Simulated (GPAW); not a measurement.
# Magnetic state of EuCo2Ge2 from several starts, part 2 of 2

Wanted: the moments of EuCo2Ge2 and the energy of each order that was tried.

GPAW 26.7.0; PBE with U = 6 eV on Eu f; plane waves with GPAW's PAW setups, scalar-relativistic.

So far. Step 2 (Start 1: ferro +++): After 21 cycles the largest moment stands at 6.75 μB.

## (3) Order 2, typed as antiferro q=(0,0,1/2) +-+-+-

An opposed order shows whether the pairs that it reverses prefer unlike signs.

The cell is doubled to 10 atoms to hold this order. Its mesh is chosen so that both cells sample the same points.

Contents of order2.py:

```python
import json
import numpy as np
from ase import Atoms
from ase.parallel import paropen, parprint
from gpaw import GPAW

atoms = Atoms(['Eu', 'Eu', 'Co', 'Co', 'Co', 'Co', 'Ge', 'Ge', 'Ge', 'Ge'],
    cell=[[-2.02, 2.02, 5.235],
         [2.02, -2.02, 5.235],
         [4.04, 4.04, -10.47]],
    scaled_positions=[[0.0, 0.0, 0.0],
         [0.0, 0.0, 0.5],
         [0.75, 0.25, 0.25],
         [0.75, 0.25, 0.75],
         [0.25, 0.75, 0.25],
         [0.25, 0.75, 0.75],
         [0.36384348, 0.36384348, 0.0],
         [0.36384348, 0.36384348, 0.5],
         [0.63615652, 0.63615652, 0.0],
         [0.63615652, 0.63615652, 0.5]],
    pbc=True,
    magmoms=[7.0, -7.0, 2.0, -2.0, 2.0, -2.0, 0.0, 0.0, 0.0, 0.0])
atoms.calc = GPAW(mode={'name': 'pw', 'ecut': 700},
    xc='PBE',
    kpts={'size': (10, 10, 5), 'gamma': True},
    occupations={'name': 'fermi-dirac', 'width': 0.05},
    convergence={'density': 1e-05, 'energy': 1e-05},
    maxiter=200,
    setups={'Eu': ':f,6.0'},
    symmetry={'tolerance': 1e-4},
    txt='order2.txt')
e = atoms.get_potential_energy(force_consistent=True)
res = {'free_energy': e, 'energy_sigma0': atoms.get_potential_energy(), 'fermi_energy': atoms.calc.get_fermi_level()}
res['moments'] = atoms.get_magnetic_moments().tolist()
res['total'] = atoms.get_magnetic_moment()
parprint('site moments (muB):', np.round(res['moments'], 3))
parprint(f"total moment: {res['total']:.3f} muB")
parprint(f'free energy: {e:.6f} eV')
atoms.calc.write('order2.gpw')
with paropen('results.json', 'w') as f:
    json.dump(res, f)
```

On the command line:

```bash
$ OMP_NUM_THREADS=1 mpirun -n 4 gpaw python order2.py > order2.log
```

Log:

```text
UserWarning: The angles between your unit-cell vectors are 140.4, 140.4 and 57.2 degrees.  Results may be wrong!  Please Niggli-reduce your unit-cell so that the angles are closer to 90 degrees:

  from ase.build import niggli_reduce
  niggli_reduce(atoms)

UserWarning: The angles between your unit-cell vectors are 140.4, 140.4 and 57.2 degrees.  Results may be wrong!  Please Niggli-reduce your unit-cell so that the angles are closer to 90 degrees:

  from ase.build import niggli_reduce
  niggli_reduce(atoms)

UserWarning: The angles between your unit-cell vectors are 140.4, 140.4 and 57.2 degrees.  Results may be wrong!  Please Niggli-reduce your unit-cell so that the angles are closer to 90 degrees:

  from ase.build import niggli_reduce
  niggli_reduce(atoms)

UserWarning: The angles between your unit-cell vectors are 140.4, 140.4 and 57.2 degrees.  Results may be wrong!  Please Niggli-reduce your unit-cell so that the angles are closer to 90 degrees:

  from ase.build import niggli_reduce
  niggli_reduce(atoms)

site moments (muB): [ 6.743e+00 -6.743e+00  0.000e+00  0.000e+00  0.000e+00  0.000e+00
 -1.000e-03  1.000e-03 -1.000e-03  1.000e-03]
total moment: 0.000 muB
free energy: -75.316981 eV

--- order2.txt ---
Input parameters:
  mode=PW(ecut=700),
  convergence={'density': 1e-05, 'energy': 1e-05},
  kpts=MonkhorstPack(size=(10, 10, 5), gamma=True),
  maxiter=200,
  occupations=Occupations(name='fermi-dirac', width=0.05),
  setups={'Eu': ':f,6.0'},
  symmetry=Symmetry(tolerance=0.0001),
  xc=XC(name='PBE')

Diagonalizing LCAO Hamiltonian
Converting LCAO to pw mode

       Ge

       Geo
            Co
             Ge

       Eu    GeCo

                   Co

             Eu

Atoms  # Å, Bohr magnetons
|   | symbol |         x |         y |         z |    initial magnetic moments |
|---|--------|-----------|-----------|-----------|-----------------------------|
| 0 |     Eu |  0.000000 |  0.000000 |  0.000000 | ( 0.0000,  0.0000,  7.0000) |
| 1 |     Eu |  2.020000 |  2.020000 | -5.235000 | ( 0.0000,  0.0000, -7.0000) |
| 2 |     Co | -0.000000 |  2.020000 |  2.617500 | ( 0.0000,  0.0000,  2.0000) |
| 3 |     Co |  2.020000 |  4.040000 | -2.617500 | ( 0.0000,  0.0000, -2.0000) |
| 4 |     Co |  2.020000 |  0.000000 |  2.617500 | ( 0.0000,  0.0000,  2.0000) |
| 5 |     Co |  4.040000 |  2.020000 | -2.617500 | ( 0.0000,  0.0000, -2.0000) |
| 6 |     Ge |  0.000000 | -0.000000 |  3.809441 | ( 0.0000,  0.0000,  0.0000) |
| 7 |     Ge |  2.020000 |  2.020000 | -1.425559 | ( 0.0000,  0.0000,  0.0000) |
| 8 |     Ge |  0.000000 | -0.000000 |  6.660559 | ( 0.0000,  0.0000,  0.0000) |
| 9 |     Ge |  2.020000 |  2.020000 |  1.425559 | ( 0.0000,  0.0000,  0.0000) |

Unit cell  # Å
| periodic |         x |         y |          z |   lengths |     angles |
|----------|-----------|-----------|------------|-----------|------------|
|      yes | -2.020000 |  2.020000 |   5.235000 |  5.963726 | 140.402860 |
|      yes |  2.020000 | -2.020000 |   5.235000 |  5.963726 | 140.402860 |
|      yes |  4.040000 |  4.040000 | -10.470000 | 11.927452 |  57.242121 |

Number of symmetries: 2

BZ-sampling:
  Number of BZ points: 500
  Number of IBZ points: 141

  Monkhorst-Pack size: [10, 10, 5]
  Monkhorst-Pack shift: [0.05, 0.05, 0.0]

Plane wave coefficients: 7246
Cutoff: 700.0 eV

Spin-components: 2 (collinear spins)
Bands:           56
Projectors:      60
Spin-degeneracy: 1
Datatype:        complex128

Parallelization:
  kpt:    4
  domain: 1
  band:   1

Density:
  Valence electrons: 86.0
  Components: 2
  Grid points: [40 40 75]
  Charge: 0.0  # |e|

Potential:
  Grid points: [40 40 75]

[... setups left out ...]
Reference energy: -970163.014256  # eV

eigensolver:
  PPCG
  Converge bands: occupied
  niter=2

density mixing:
  MSR1-Mixer
  Pratt-step length: 0.05
  Maximum mixing coefficient: 0.75
  Old densities: 10
  SVD Regularization: 0.005
  Good broyden scale: 1.0
  Trust region scale: 1.0
  Backstep threshold: 4.0
  History deletion threshold: 6.0
  Fourier metric: weight=20.0, sigma=0.015

occupation numbers:
  Fermi-Dirac:
    width: 0.0500  # eV

poisson solver:
  ecut: 5600.0  # eV

xc functional:
  name: PBE with 2 nearest neighbor stencil

convergence criteria:
- Maximum integral of absolute [dens]ity change: 1e-05 electrons / valence electron
- Maximum [total energy] change in last 3 cyles: 1e-05 eV / valence electron
- Maximum integral of absolute [eigenst]ate change: 4e-08 eV^2 / valence electron
maximum number of iterations: 200

SCF iterations
|iter     |      energy | eigst |  dens |  magmom |
|---------|-------------|-------|-------|---------|
|iter:   1|       0s |  -79.424979 | +0.96 |       |  +0.0000|
|iter:   2|     108s |  -75.179085 | +0.10 | -0.55 |  -0.0000|
|iter:   3|     215s |  -75.038779 | -0.94 | -1.01 |  -0.0000|
|iter:   4|     324s |  -78.531008 | -0.18 | -1.04 |  -0.0000|
|iter:   5|     432s |  -74.746224 | -0.68 | -0.59 |  -0.0002|
|iter:   6|     539s |  -74.975803 | -1.13 | -1.30 |  -0.0003|
|iter:   7|     647s |  -75.153064 | -1.34 | -1.53 |  -0.0001|
|iter:   8|     754s |  -75.214359 | -1.84 | -1.62 |  -0.0001|
|iter:   9|     862s |  -78.083340 | -0.63 | -1.69 |  +0.0069|
|iter:  10|     970s |  -75.239738 | -0.64 | -1.07 |  +0.0111|
|iter:  11|    1077s |  -75.260905 | -1.50 | -1.85 |  +0.0188|
|iter:  12|    1185s |  -75.280573 | -2.17 | -2.01 |  +0.0260|
|iter:  13|    1293s |  -75.290481 | -2.58 | -2.16 |  +0.0168|
|iter:  14|    1401s |  -75.293778 | -3.00 | -2.44 |  +0.0086|
|iter:  15|    1510s |  -75.294686 | -2.64 | -2.54 |  +0.0092|
|iter:  16|    1619s |  -75.294089 | -3.43 | -2.63 |  +0.0070|
|iter:  17|    1727s |  -75.294431c| -4.05 | -3.16 |  +0.0045|
|iter:  18|    1835s |  -75.294476c| -4.61 | -3.50 |  +0.0038|
|iter:  19|    1943s |  -75.294508c| -4.99 | -3.59 |  +0.0032|
|iter:  20|    2050s |  -75.294517c| -5.37 | -3.85 |  +0.0022|
|iter:  21|    2158s |  -75.294522c| -5.85 | -4.19 |  +0.0013|
|iter:  22|    2265s |  -75.294519c| -6.43 | -4.44 |  +0.0010|
|iter:  23|    2372s |  -75.294519c| -6.91 | -4.70 |  +0.0007|
|iter:  24|    2461s |  -75.294519c| -7.41c| -4.94 |  +0.0003|
|iter:  25|    2565s |  -75.294519c| -7.84c| -5.14c|  +0.0001|

Converged in 25 steps
Energy contributions relative to reference atoms: (reference = -970163.014256)

Energy contributions:
  Kinetic:         173.958925
  Coulomb:        -146.108600
  Zero:             -1.203547
  External:          0.000000
  Xc:             -101.918836
  Entropy:          -0.044923
  Spinorbit:         0.000000
  ----------------------------
  Free energy:     -75.316981
  Extrapolated:    -75.294519

dipole moment: (-48.522606, -48.522606, 125.751660)  # |e|*Ang

Total magnetic moment: (0.000000, 0.000000, 0.000136)

Local magnetic moments
|        x |        y |         z |
|----------|----------|-----------|
| 0.000000 | 0.000000 |  6.742647 |  # Eu   0
| 0.000000 | 0.000000 | -6.742653 |  # Eu   1
| 0.000000 | 0.000000 |  0.000025 |  # Co   2
| 0.000000 | 0.000000 |  0.000077 |  # Co   3
| 0.000000 | 0.000000 |  0.000025 |  # Co   4
| 0.000000 | 0.000000 |  0.000077 |  # Co   5
| 0.000000 | 0.000000 | -0.000608 |  # Ge   6
| 0.000000 | 0.000000 |  0.000604 |  # Ge   7
| 0.000000 | 0.000000 | -0.000608 |  # Ge   8
| 0.000000 | 0.000000 |  0.000604 |  # Ge   9

Fermi level: 9.303
Eigenvalues  # (at kpt = [0.000, 0.000, 0.000])
| band index |      eig [eV] | occ [0-1] |      eig [eV] | occ [0-1] |
|------------|---------------|-----------|---------------|-----------|
|          0 |       -30.373 |     1.000 |       -30.373 |     1.000 |
|        ... |               |           |               |           |
|         37 |         8.474 |     1.000 |         8.474 |     1.000 |
|         38 |         8.494 |     1.000 |         8.494 |     1.000 |
|         39 |         8.577 |     1.000 |         8.577 |     1.000 |
|         40 |         8.585 |     1.000 |         8.585 |     1.000 |
|         41 |         8.752 |     1.000 |         8.752 |     1.000 |
|         42 |         8.770 |     1.000 |         8.770 |     1.000 |
|         43 |         8.782 |     1.000 |         8.782 |     1.000 |
|         44 |         9.095 |     0.985 |         9.095 |     0.985 |
|         45 |         9.485 |     0.026 |         9.485 |     0.026 |
|         46 |         9.507 |     0.017 |         9.507 |     0.017 |
|         47 |         9.893 |     0.000 |         9.893 |     0.000 |
|         48 |        11.318 |     0.000 |        11.318 |     0.000 |
|         49 |        12.143 |     0.000 |        12.143 |     0.000 |
|         50 |        12.145 |     0.000 |        12.145 |     0.000 |
|         51 |        13.743 |     0.000 |        13.743 |     0.000 |
|         52 |        13.862 |     0.000 |        13.862 |     0.000 |
|        ... |               |           |               |           |
|         55 |        14.369 |     0.000 |        14.369 |     0.000 |

No gap
No difference between direct/indirect transitions
```

Elapsed: 46 min, on 4 MPI ranks of Arm Neoverse V1, shared host; peak memory 4.2 GiB.

Spin moment in the augmentation sphere by atom:

```
atom  spin moment in the augmentation sphere (μB)
 Eu1                                         6.74
 Eu2                                        -6.74
 Co3                                         0.00
 Co4                                         0.00
 Co5                                         0.00
 Co6                                         0.00
 Ge7                                         0.00
 Ge8                                         0.00
 Ge9                                         0.00
Ge10                                         0.00
```

Read from the output:

```yaml
magnetization: 0 μB
final_state: antiferromagnetic
```

The moments seeded on 4 Co atoms fell under 0.15 μB.

It lies 0.549 meV a seeded atom over the first start, and its largest moment is 6.74 μB against 6.75 μB.

## (4) Start 3: no spin polarisation

A run without seeds gives the energy of the state without moments.

Contents of nospin.py:

```python
import json
import numpy as np
from ase import Atoms
from ase.parallel import paropen, parprint
from gpaw import GPAW

atoms = Atoms(['Eu', 'Co', 'Co', 'Ge', 'Ge'],
    cell=[[-2.02, 2.02, 5.235],
         [2.02, -2.02, 5.235],
         [2.02, 2.02, -5.235]],
    scaled_positions=[[0.0, 0.0, 0.0],
         [0.75, 0.25, 0.5],
         [0.25, 0.75, 0.5],
         [0.36384348, 0.36384348, 0.0],
         [0.63615652, 0.63615652, 0.0]],
    pbc=True)
atoms.calc = GPAW(mode={'name': 'pw', 'ecut': 700},
    xc='PBE',
    kpts={'size': (10, 10, 10), 'gamma': True},
    occupations={'name': 'fermi-dirac', 'width': 0.05},
    convergence={'density': 1e-05, 'energy': 1e-05},
    maxiter=200,
    setups={'Eu': ':f,6.0'},
    symmetry={'tolerance': 1e-4},
    txt='nospin.txt')
e = atoms.get_potential_energy(force_consistent=True)
res = {'free_energy': e, 'energy_sigma0': atoms.get_potential_energy(), 'fermi_energy': atoms.calc.get_fermi_level()}
parprint(f'free energy: {e:.6f} eV')
atoms.calc.write('nospin.gpw')
with paropen('results.json', 'w') as f:
    json.dump(res, f)
```

On the command line:

```bash
$ OMP_NUM_THREADS=1 mpirun -n 4 gpaw python nospin.py > nospin.log
```

Log:

```text
UserWarning: The angles between your unit-cell vectors are 140.4, 140.4 and 57.2 degrees.  Results may be wrong!  Please Niggli-reduce your unit-cell so that the angles are closer to 90 degrees:

  from ase.build import niggli_reduce
  niggli_reduce(atoms)

[...]
|          0 |       -30.888 |     2.000 |
|        ... |               |           |
|         15 |         8.536 |     2.000 |
|         16 |         8.583 |     2.000 |
|         17 |         8.721 |     2.000 |
|         18 |         8.835 |     2.000 |
[...]
|         26 |        12.625 |     0.000 |
|         27 |        12.987 |     0.000 |
|         28 |        12.987 |     0.000 |
|         29 |        13.809 |     0.000 |

No gap
No difference between direct/indirect transitions


[key lines of the parts left out:]
Free energy:     -26.487136
Converged in 27 steps
dipole moment: (-24.517208, -24.517208, 4.611741)  # |e|*Ang
Fermi level: 9.476
```

Run time: 4.6 min. Hardware: 4 MPI ranks; peak memory 1.5 GiB.

Read from the output:

* final state: non-magnetic (no spin polarisation)

It lies 3724 meV a seeded atom over the first start.

## (5) The states side by side

These are free energies at a smearing of 0.05 eV, so its entropy term is in the differences. They are divided by the number of seeded atoms, so that cells of unlike size compare. Wavevectors q in the names are fractions of the reciprocal vectors of the first run's cell.

Orders:

```
                       start        final state  typed order kept  energy over the lowest (meV a seeded atom)  largest site moment (μB)  net moment (μB a primitive cell)  mesh matched  CPU time (s)
                   ferro +++      ferromagnetic                no                                           0                     6.747                             7.067           yes          2057
antiferro q=(0,0,1/2) +-+-+-  antiferromagnetic                no                                      0.5495                     6.743                           6.78e-5           yes         10940
        no spin polarisation       non-magnetic                 -                                        3724                         0                                 0           yes          1101
```

## (6) What came out

```
lowest state found                      : ferromagnetic (typed ferro +++)
largest site moment                     : 6.75 μB
next state                              : antiferromagnetic, 0.549 meV a seeded atom higher
run without spin seeds, over the lowest : 3724 meV a seeded atom
```

What this shows: The lowest state found is ferromagnetic, reached from the start ferro +++, with moments up to 6.75 μB. The two lowest states lie so close that the mesh, the functional or spin–orbit coupling could swap them. The divisor counts seeded atoms that end without a moment (2 of 3 in the lowest run); counted by the atoms that keep one, the energies are 3 times larger. Under a U a spinless open shell is left with part-filled orbitals, which the U penalises, so its energy is no clean measure of what the moments gain. Only 3 starts are shown; other collinear patterns, canted and longer-period orders are not. The f shell is half filled, so the spin-only picture is fair.

[Logs and program files are shortened in this print: banners, set-up blocks, solver, clock and traceback lines can be left out without a mark of their own.]

[Logs are printed without paths, hosts, clocks, repeated set-up lines and the standing remarks that a program may print on its own settings, such as how far it seeks lower states.]

[Hosts, paths, dates, database ids (printed as entryN), source tags and the programs' standing remarks are cut or masked in the printed files.]

[Where a cell is said to come from a database of computed structures, the database is the Materials Project.]
